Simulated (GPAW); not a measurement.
## CsSnI3: optical spectrum from first principles

Aim: the dielectric function of CsSnI3, and the optical constants that follow from it. The cell comes from an older database entry, whose edges can differ from later determinations, mostly by under a per cent.

Main program and level: GPAW 26.7.0; DFT, PBE, plane-wave PAW (GPAW data sets), scalar-relativistic, RPA, optical limit.

The database entry behind the starting cell lists a temperature of 500 K, so it need not match the best structure at ambient conditions.

## (1) The starting structure

The structure is cubic, space group Pm-3m (No. 221). Conventional cell: a = 6.206 Å, b = 6.206 Å, c = 6.206 Å, α = 90.00°, β = 90.00°, γ = 90.00°. Nearest to Cs lie 12 I at 4.39 Å. Nearest to I lie 2 Sn at 3.10 Å and 4 Cs at 4.39 Å. Nearest to Sn lie 6 I at 3.10 Å. Farther neighbours and most contacts between anions are not listed.

## (2) Ground state

The self-consistent density comes first; it also tells whether there is a gap, which decides the occupations and the need for a Drude term.

This step: DFT, PBE, plane-wave PAW (GPAW data sets), scalar-relativistic, ground state (GPAW 26.7.0).

Input file gs.py:

```python
from ase import Atoms
from ase.dft.bandgap import bandgap
from gpaw import GPAW, PW, FermiDirac

atoms = Atoms(['Cs', 'I', 'I', 'I', 'Sn'],
              cell=[[6.205700000000, 0.000000000000, 0.000000000000],
                    [0.000000000000, 6.205700000000, 0.000000000000],
                    [0.000000000000, 0.000000000000, 6.205700000000]],
              scaled_positions=[[0.000000000000, 0.000000000000, 0.000000000000],
                                [0.500000000000, 0.500000000000, 0.000000000000],
                                [0.500000000000, 0.000000000000, 0.500000000000],
                                [0.000000000000, 0.500000000000, 0.500000000000],
                                [0.500000000000, 0.500000000000, 0.500000000000]],
              pbc=[True, True, True])
atoms.calc = GPAW(mode=PW(500), xc='PBE', kpts={'size': (4, 4, 4), 'gamma': True},
                  occupations=FermiDirac(0.05), maxiter=150, txt='gs.txt')
print('energy (eV)', atoms.get_potential_energy())
print('Fermi level (eV)', atoms.calc.get_fermi_level())
print('valence electrons', atoms.calc.get_number_of_electrons())
print('gap (eV)', bandgap(atoms.calc, output=None)[0])
print('direct gap (eV)', bandgap(atoms.calc, direct=True, output=None)[0])
atoms.calc.write('gs.gpw')
```

The run is started by

```sh
> OMP_NUM_THREADS=1 python gs.py
```

Numbers of over 12 decimals in the logs are rounded to 6 here.

What it wrote:

```text
__  _  _
 | _ |_)|_||  |
 |__||  | ||/\| - 26.7.0

Versions:
  Python: 3.12.14
  ASE:    3.29.0
  Numpy:  2.5.5
  Scipy:  1.18.1
  Libxc:  7.0.0

Input parameters:
  mode=PW(ecut=500.0),
  kpts=MonkhorstPack(size=(4, 4, 4), gamma=True),
  maxiter=150,
  occupations=Occupations(name='fermi-dirac', width=0.05, fixmagmom=False),
  xc=XC(name='PBE')

Diagonalizing LCAO Hamiltonian
Converting LCAO to pw mode
     .--------------.
    /|              |
   / |              |
  /  |              |
 *   |              |
 |   |              |
 | I |     Sn       |
 |   |              |
 |   .---I----------.
 |  /              /
 | /       I      /
 |/              /
 Cs-------------*

Atoms  # Å, Bohr magnetons
|   | symbol |        x |        y |        z |    initial magnetic moments |
| 0 |     Cs | 0.000000 | 0.000000 | 0.000000 | ( 0.0000,  0.0000,  0.0000) |
| 1 |      I | 3.102850 | 3.102850 | 0.000000 | ( 0.0000,  0.0000,  0.0000) |
| 2 |      I | 3.102850 | 0.000000 | 3.102850 | ( 0.0000,  0.0000,  0.0000) |
| 3 |      I | 0.000000 | 3.102850 | 3.102850 | ( 0.0000,  0.0000,  0.0000) |
| 4 |     Sn | 3.102850 | 3.102850 | 3.102850 | ( 0.0000,  0.0000,  0.0000) |

Unit cell  # Å
| periodic |        x |        y |        z |  lengths |    angles |
|      yes | 6.205700 | 0.000000 | 0.000000 | 6.205700 | 90.000000 |
|      yes | 0.000000 | 6.205700 | 0.000000 | 6.205700 | 90.000000 |
|      yes | 0.000000 | 0.000000 | 6.205700 | 6.205700 | 90.000000 |

Number of symmetries: 48
Symmetry operations  # r_c * U_cc + t_c -> r_c
|    | kind |            matrix            |
|  0 |  E   |  1, 0, 0,  0, 1, 0,  0, 0, 1 |
|  1 |  σ   |  1, 0, 0,  0, 1, 0,  0, 0,-1 |
|  2 |  σ   |  1, 0, 0,  0, 0, 1,  0, 1, 0 |
|  3 |  C4  |  1, 0, 0,  0, 0, 1,  0,-1, 0 |
|  4 |  C4  |  1, 0, 0,  0, 0,-1,  0, 1, 0 |
|  5 |  σ   |  1, 0, 0,  0, 0,-1,  0,-1, 0 |
|  6 |  σ   |  1, 0, 0,  0,-1, 0,  0, 0, 1 |
|  7 |  C2  |  1, 0, 0,  0,-1, 0,  0, 0,-1 |
|  8 |  σ   |  0, 1, 0,  1, 0, 0,  0, 0, 1 |
|  9 |  C2  |  0, 1, 0,  1, 0, 0,  0, 0,-1 |
| 10 |  C3  |  0, 1, 0,  0, 0, 1,  1, 0, 0 |
| 11 |  S6  |  0, 1, 0,  0, 0, 1, -1, 0, 0 |
| 12 |  S6  |  0, 1, 0,  0, 0,-1,  1, 0, 0 |
| 13 |  C3  |  0, 1, 0,  0, 0,-1, -1, 0, 0 |
| 14 |  C4  |  0, 1, 0, -1, 0, 0,  0, 0, 1 |
| 15 |  S4  |  0, 1, 0, -1, 0, 0,  0, 0,-1 |
| 16 |  C3  |  0, 0, 1,  1, 0, 0,  0, 1, 0 |
| 17 |  S6  |  0, 0, 1,  1, 0, 0,  0,-1, 0 |
| 18 |  σ   |  0, 0, 1,  0, 1, 0,  1, 0, 0 |
| 19 |  C4  |  0, 0, 1,  0, 1, 0, -1, 0, 0 |
| 20 |  C2  |  0, 0, 1,  0,-1, 0,  1, 0, 0 |
| 21 |  S4  |  0, 0, 1,  0,-1, 0, -1, 0, 0 |
| 22 |  S6  |  0, 0, 1, -1, 0, 0,  0, 1, 0 |
| 23 |  C3  |  0, 0, 1, -1, 0, 0,  0,-1, 0 |
| 24 |  S6  |  0, 0,-1,  1, 0, 0,  0, 1, 0 |
| 25 |  C3  |  0, 0,-1,  1, 0, 0,  0,-1, 0 |
| 26 |  C4  |  0, 0,-1,  0, 1, 0,  1, 0, 0 |
| 27 |  σ   |  0, 0,-1,  0, 1, 0, -1, 0, 0 |
| 28 |  S4  |  0, 0,-1,  0,-1, 0,  1, 0, 0 |
| 29 |  C2  |  0, 0,-1,  0,-1, 0, -1, 0, 0 |
| 30 |  C3  |  0, 0,-1, -1, 0, 0,  0, 1, 0 |
| 31 |  S6  |  0, 0,-1, -1, 0, 0,  0,-1, 0 |
| 32 |  C4  |  0,-1, 0,  1, 0, 0,  0, 0, 1 |
| 33 |  S4  |  0,-1, 0,  1, 0, 0,  0, 0,-1 |
| 34 |  S6  |  0,-1, 0,  0, 0, 1,  1, 0, 0 |
| 35 |  C3  |  0,-1, 0,  0, 0, 1, -1, 0, 0 |
| 36 |  C3  |  0,-1, 0,  0, 0,-1,  1, 0, 0 |
| 37 |  S6  |  0,-1, 0,  0, 0,-1, -1, 0, 0 |
| 38 |  σ   |  0,-1, 0, -1, 0, 0,  0, 0, 1 |
| 39 |  C2  |  0,-1, 0, -1, 0, 0,  0, 0,-1 |
| 40 |  σ   | -1, 0, 0,  0, 1, 0,  0, 0, 1 |
| 41 |  C2  | -1, 0, 0,  0, 1, 0,  0, 0,-1 |
| 42 |  C2  | -1, 0, 0,  0, 0, 1,  0, 1, 0 |
| 43 |  S4  | -1, 0, 0,  0, 0, 1,  0,-1, 0 |
| 44 |  S4  | -1, 0, 0,  0, 0,-1,  0, 1, 0 |
| 45 |  C2  | -1, 0, 0,  0, 0,-1,  0,-1, 0 |
| 46 |  C2  | -1, 0, 0,  0,-1, 0,  0, 0, 1 |
| 47 |  i   | -1, 0, 0,  0,-1, 0,  0, 0,-1 |

BZ-sampling:
  Number of BZ points: 64
  Number of IBZ points: 10

  Monkhorst-Pack size: [4, 4, 4]
  Monkhorst-Pack shift: [0.125, 0.125, 0.125]

K-points  # in reciprocal-cell coordinates
|   |                                coordinates |     weight |
| 0 | (  0.00000000,   0.00000000,   0.00000000) | 0.01562500 |
| 1 | (  0.25000000,   0.00000000,   0.00000000) | 0.09375000 |
| 2 | (  0.25000000,   0.25000000,   0.00000000) | 0.18750000 |
| 3 | (  0.25000000,   0.25000000,   0.25000000) | 0.12500000 |
| 4 | (  0.50000000,   0.00000000,   0.00000000) | 0.04687500 |
| 5 | (  0.50000000,   0.25000000,   0.00000000) | 0.18750000 |
| 6 | (  0.50000000,   0.25000000,   0.25000000) | 0.18750000 |
| 7 | (  0.50000000,   0.50000000,   0.00000000) | 0.04687500 |
| 8 | (  0.50000000,   0.50000000,   0.25000000) | 0.09375000 |
| 9 | (  0.50000000,   0.50000000,   0.50000000) | 0.01562500 |

Plane wave coefficients: 6090
Cutoff: 500.0 eV

Spin-components: 1 (collinear spins)
Bands:           26
Projectors:      26
Spin-degeneracy: 2
Datatype:        complex128

Parallelization:
  kpt:    1
  domain: 1
  band:   1

Density:
  Valence electrons: 44.0
  Components: 1
  Grid points: [35 35 35]
  Charge: 0.0  # |e|

Potential:
  Grid points: [35 35 35]

species:
  Cs:
    name:    Caesium
    id:
    Z:       55.0
    valence: 9
    core:    46
    charge:  0.0  # [|e|]
    compensation charges:
      type: gauss
      rc: 0.33  # [Å]
      lmax: 2
    cutoffs:
      filter: 2.06  # [Å]
      core: 2.51  # [Å]
    projectors
    | kind |    occ | energy [eV] | rcut [Å] |
    |   5s |  2.000 |     -26.706 |    1.164 |
    |   6s |  1.000 |      -2.085 |    1.164 |
    |   5p |  6.000 |     -13.523 |    1.058 |
    |    p |        |      13.688 |    1.058 |
    |    d |        |       0.000 |    1.058 |

    Using partial waves for Cs as LCAO basis

  I:
    name:    Iodine
    id:
    Z:       53.0
    valence: 7
    core:    46
    charge:  0.0  # [|e|]
    compensation charges:
      type: gauss
      rc: 0.37  # [Å]
      lmax: 2
    cutoffs:
      filter: 2.06  # [Å]
      core: 2.90  # [Å]
    projectors
    | kind |    occ | energy [eV] | rcut [Å] |
    |   5s |  2.000 |     -17.382 |    1.164 |
    |   5p |  5.000 |      -7.088 |    1.164 |
    |    s |        |       9.829 |    1.164 |
    |    p |        |      20.123 |    1.164 |
    |    d |        |       0.000 |    1.164 |

    Using partial waves for I as LCAO basis

  Sn:
    name:    Tin
    id:
    Z:       50.0
    valence: 14
    core:    36
    charge:  0.0  # [|e|]
    compensation charges:
      type: gauss
      rc: 0.38  # [Å]
      lmax: 2
    cutoffs:
      filter: 2.23  # [Å]
      core: 2.35  # [Å]
    projectors
    | kind |    occ | energy [eV] | rcut [Å] |
    |   5s |  2.000 |     -10.538 |    1.201 |
    |   5p |  2.000 |      -3.696 |    1.270 |
    |   4d | 10.000 |     -25.845 |    1.185 |
    |    s |        |      16.674 |    1.201 |
    |    p |        |      23.515 |    1.270 |
    |    d |        |       1.367 |    1.185 |

    Using partial waves for Sn as LCAO basis

Reference energy: -960433.156792  # eV

eigensolver:
  PPCG
  Converge bands: occupied
  niter=2

density mixing:
  MSR1-Mixer
  Pratt-step length: 0.05
  Maximum mixing coefficient: 0.75
  Old densities: 10
  SVD Regularization: 0.005
  Good broyden scale: 1.0
  Trust region scale: 1.0
  Backstep threshold: 4.0
  History deletion threshold: 6.0
  Fourier metric: weight=20.0, sigma=0.015

occupation numbers:
  Fermi-Dirac:
    width: 0.0500  # eV

poisson solver:
  ecut: 4000.0  # eV

xc functional:
  name: PBE with 2 nearest neighbor stencil

convergence criteria:
- Maximum [total energy] change in last 3 cyles: 0.0005 eV / valence electron
- Maximum integral of absolute [dens]ity change: 0.0001 electrons / valence electron
- Maximum integral of absolute [eigenst]ate change: 4e-08 eV^2 / valence electron
maximum number of iterations: 150

SCF iterations
|iter     |      energy | eigst |  dens |
|iter:   1||  -14.360065 | -0.35 |       |
|iter:   2||  -14.309153 | -2.29 | -1.37 |
|iter:   3||  -14.063601 | -2.06 | -1.41 |
|iter:   4||  -14.062445 | -3.49 | -1.99 |
|iter:   5||  -14.063467c| -4.37 | -2.37 |
|iter:   6||  -14.063600c| -5.33 | -3.05 |
|iter:   7||  -14.063610c| -6.49 | -3.66 |
|iter:   8||  -14.063610c| -7.45c| -4.26c|

Converged in 8 steps
SCF loop duration: 21.887 s (2.736 s/step)
Energy contributions relative to reference atoms: (reference = -960433.156792)

Energy contributions:
  Kinetic:          25.573772
  Coulomb:         -25.438813
  Zero:             -0.084218
  External:          0.000000
  Xc:              -14.113759
  Entropy:          -0.001185
  Spinorbit:         0.000000
  ----------------------------
  Free energy:     -14.064203
  Extrapolated:    -14.063610

dipole moment: (-65.277215, -65.277215, -65.277215)  # |e|*Ang

Fermi level: 3.604
Eigenvalues  # (at kpt = [0.000, 0.000, 0.000])
| band index |      eig [eV] | occ [0-2] |
|          0 |       -18.820 |     2.000 |
|        ... |               |           |
|         14 |        -1.260 |     2.000 |
|         15 |        -1.260 |     2.000 |
|         16 |         1.132 |     2.000 |
|         17 |         1.132 |     2.000 |
|         18 |         1.132 |     2.000 |
|         19 |         1.289 |     2.000 |
|         20 |         1.289 |     2.000 |
|         21 |         1.289 |     2.000 |
|         22 |         5.662 |     0.000 |
|         23 |         8.179 |     0.000 |
|         24 |         8.179 |     0.000 |
|         25 |         8.179 |     0.000 |

Gap: 0.284 eV
Transition (v -> c):
  (s=0, k=9, n=21, [0.50, 0.50, 0.50]) -> (s=0, k=9, n=22, [0.50, 0.50, 0.50])
No difference between direct/indirect transitions

--- standard output ---
energy (eV) -14.063610
Fermi level (eV) 3.603817
valence electrons 44.0
gap (eV) 0.284015
direct gap (eV) 0.284015
```

The job ended after 24 s (1 thread of Arm Neoverse V2, shared host; peak memory 0.24 GiB).

Read-outs, printed or worked out from the files:

```
energy                 : -14.06 eV
Fermi energy           : 3.604 eV
gap on the k-mesh      : 0.2840 eV
direct gap on the mesh : 0.2840 eV
electrons              : 44
```

There is a gap, 0.28 eV on this mesh (points off the mesh can give less), so no carriers' term is needed.

## (3) Bands for the response

At the fixed density, many empty bands are solved on the mesh of the response, since the spectrum sums over them.

This step: DFT, PBE, plane-wave PAW (GPAW data sets), scalar-relativistic, bands at fixed density (GPAW 26.7.0).

Input file nscf.py:

```python
from ase.dft.bandgap import bandgap
from gpaw import GPAW, FermiDirac

calc = GPAW('gs.gpw').fixed_density(kpts={'size': (4, 4, 4), 'gamma': True}, nbands=103, convergence={'bands': 97},
                                    occupations=FermiDirac(0.001), txt='nscf.txt')
print('gap (eV)', bandgap(calc, output=None)[0])
print('direct gap (eV)', bandgap(calc, direct=True, output=None)[0])
print('top band over the Fermi level (eV)', min(calc.get_eigenvalues(kpt=k)[96] for k in range(len(calc.get_ibz_k_points()))) - calc.get_fermi_level())
calc.write('full.gpw', mode='all')
```

The run is started by

```sh
> OMP_NUM_THREADS=1 python nscf.py
```

What it wrote:

```text
Diagonalizing LCAO Hamiltonian
Converting LCAO to pw mode
convergence criteria:
- Maximum integral of absolute [eigenst]ate change: 4e-08 eV^2 / valence electron
maximum number of iterations: 150

SCF iterations
|iter     |      energy | eigst |  dens |
|iter:   1||             | +3.71 |       |
|iter:   2||             | +2.44 |       |
|iter:   3||             | +1.53 |       |
|iter:   4||             | +0.58 |       |
|iter:   5||             | -0.12 |       |
|iter:   6||             | -0.60 |       |
|iter:   7||             | -1.00 |       |
|iter:   8||             | -1.30 |       |
|iter:   9||             | -1.61 |       |
|iter:  10||             | -1.88 |       |
|iter:  11||             | -2.15 |       |
|iter:  12||             | -2.35 |       |
|iter:  13||             | -2.55 |       |
|iter:  14||             | -2.72 |       |
|iter:  15||             | -2.89 |       |
|iter:  16||             | -3.05 |       |
[...]
|iter:  32||             | -6.08 |       |
|iter:  33||             | -6.28 |       |
|iter:  34||             | -6.44 |       |
|iter:  35||             | -6.66 |       |
|iter:  36||             | -6.83 |       |
|iter:  37||             | -7.02 |       |
|iter:  38||             | -7.18 |       |
|iter:  39||             | -7.26 |       |
|iter:  40||             | -7.43c|       |
SCF steps: 40
  __  _  _
 | _ |_)|_||  |
 |__||  | ||/\| - 26.7.0

Versions:
  Python: 3.12.14
  ASE:    3.29.0
  Numpy:  2.5.5
  Scipy:  1.18.1
  Libxc:  7.0.0

Input parameters:
  mode=PW(ecut=500.0),
  convergence={'bands': 97},
  gpts=array([35, 35, 35]),
  kpts=MonkhorstPack(size=(4, 4, 4), gamma=True),
  maxiter=150,
  nbands=103,
  occupations=Occupations(name='fermi-dirac', width=0.001, fixmagmom=False),
  parallel={},
  xc=XC(name='PBE')

--- standard output ---
gap (eV) 0.284015
direct gap (eV) 0.284015
top band over the Fermi level (eV) 22.638000
```

Elapsed: 6.4 min, on 1 thread; peak memory 0.35 GiB.

(Continued in part 2 of 2.)

[Machine, clock and banner lines and Python warnings are left out of the logs.]

[Logs are printed without paths, hosts, clocks, repeated set-up lines and the standing remarks that a program may print on its own settings, such as how far it seeks lower states.]

[Hosts, paths, dates, database ids (printed as entryN), source tags and the programs' standing remarks are cut or masked in the printed files.]
